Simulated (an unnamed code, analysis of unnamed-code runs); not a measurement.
Entries from a set of simulations; values are calculated unless marked as measured.

## A hop of S in LaSF (P4/nmm), charge 0

The cell holds 47 atoms: 16 La, 15 S and 16 F. Cell: a = 8.109 Å, b = 8.109 Å, c = 13.942 Å, α = 90.0°, β = 90.0°, γ = 90.0°. It derives from LaSF (space group P4/nmm). Nearest the centre at fractional (0.750, 0.250, 0.674): S10 at 2.03 Å, F34 at 2.21 Å, La43 at 2.28 Å, La32 at 2.28 Å, S44 at 2.79 Å, S33 at 2.80 Å, La31 at 3.53 Å, F12 at 3.53 Å.

```
method                                            : plane-wave PAW DFT, r2SCAN; relaxation of all atoms of a defect supercell (and 3 further levels or steps)
program                                           : the unnamed code and analysis of the unnamed code runs 0.2.0
settings of one run                               : cutoff 500 eV, 1×1×1 k-mesh, smearing width 0.01 eV, hop length ideal 4.0547 Å
cost                                              : 9 runs, 42 min in all on 8 threads of Arm Neoverse N1, shared host (the runs of this entry)
notes                                             : One k-point samples the zone, so gaps and level spacings can miss the band edges. Limits: sampling at the zone centre alone can move energies of charged and open-shell states by tenths of an eV or more in cells of this size; periodic copies of the defect are only 8.1 Å apart; spin–orbit coupling, which can matter with heavy atoms, is left out.
barrier forward                                   : 2.51 eV
barrier backward                                  : 2.51 eV
end less start                                    : 0.00 eV
hop length                                        : 4.06 Å
band iterations, as the log counts them           : 8
barrier from single points, r2SCAN, denser k-mesh : 2.78 eV
```

The top of the band lies 2.51 eV above the start and 2.51 eV above the end, which are alike in energy and neighbours. On the mesh of more k-points the top lies 2.78 eV above the start and 2.78 eV above the end, so the band's own sampling is not converged.

**LaSF (P4/nmm), nudged elastic band: V_S hop (4.1 Å) (q = +2)**

The cell holds 47 atoms: 16 La, 15 S and 16 F. Cell: a = 8.109 Å, b = 8.109 Å, c = 13.942 Å, α = 90.0°, β = 90.0°, γ = 90.0°. It derives from LaSF (space group P4/nmm). Nearest the centre at fractional (0.750, 0.250, 0.674): S10 at 2.03 Å, F34 at 2.24 Å, La32 at 2.28 Å, La43 at 2.28 Å, S33 at 2.79 Å, S44 at 2.79 Å, La31 at 3.53 Å, F12 at 3.56 Å. The cell carries charge +2.

```
method                                            : plane-wave PAW DFT, r2SCAN; relaxation of all atoms of a defect supercell at fixed charge in a uniform background (and 3 further levels or steps)
program                                           : the unnamed code and analysis of the unnamed code runs 0.2.0
settings of one run                               : cutoff 500 eV, 1×1×1 k-mesh, hop length ideal 4.0547 Å
cost                                              : 7 runs, 31 min in all on 8 threads of Arm Neoverse N1, shared host (the runs of this entry)
notes                                             : The cell carries charge +2 in a uniform background. One k-point samples the zone, so gaps and level spacings can miss the band edges. Keep in mind: sampling at the zone centre alone can move energies of charged and open-shell states by tenths of an eV or more in cells of this size; periodic copies of the defect are only 8.1 Å apart; spin–orbit coupling, which can matter with heavy atoms, is left out.
barrier forward                                   : 2.47 eV
barrier backward                                  : 2.47 eV
end less start                                    : 0.00 eV
hop length                                        : 4.06 Å
band iterations, as the log counts them           : 8
barrier from single points, r2SCAN, denser k-mesh : 2.82 eV
```

The top of the band lies 2.47 eV above the start and 2.47 eV above the end, which are alike in energy and neighbours. On the mesh of more k-points the top lies 2.82 eV above the start and 2.82 eV above the end, so the band's own sampling is not converged.

[Logs are printed without paths, hosts, clocks, repeated set-up lines and the standing remarks that a program may print on its own settings, such as how far it seeks lower states.]

[Hosts, paths, dates, database ids (printed as entryN), source tags and the programs' standing remarks are cut or masked in the printed files.]
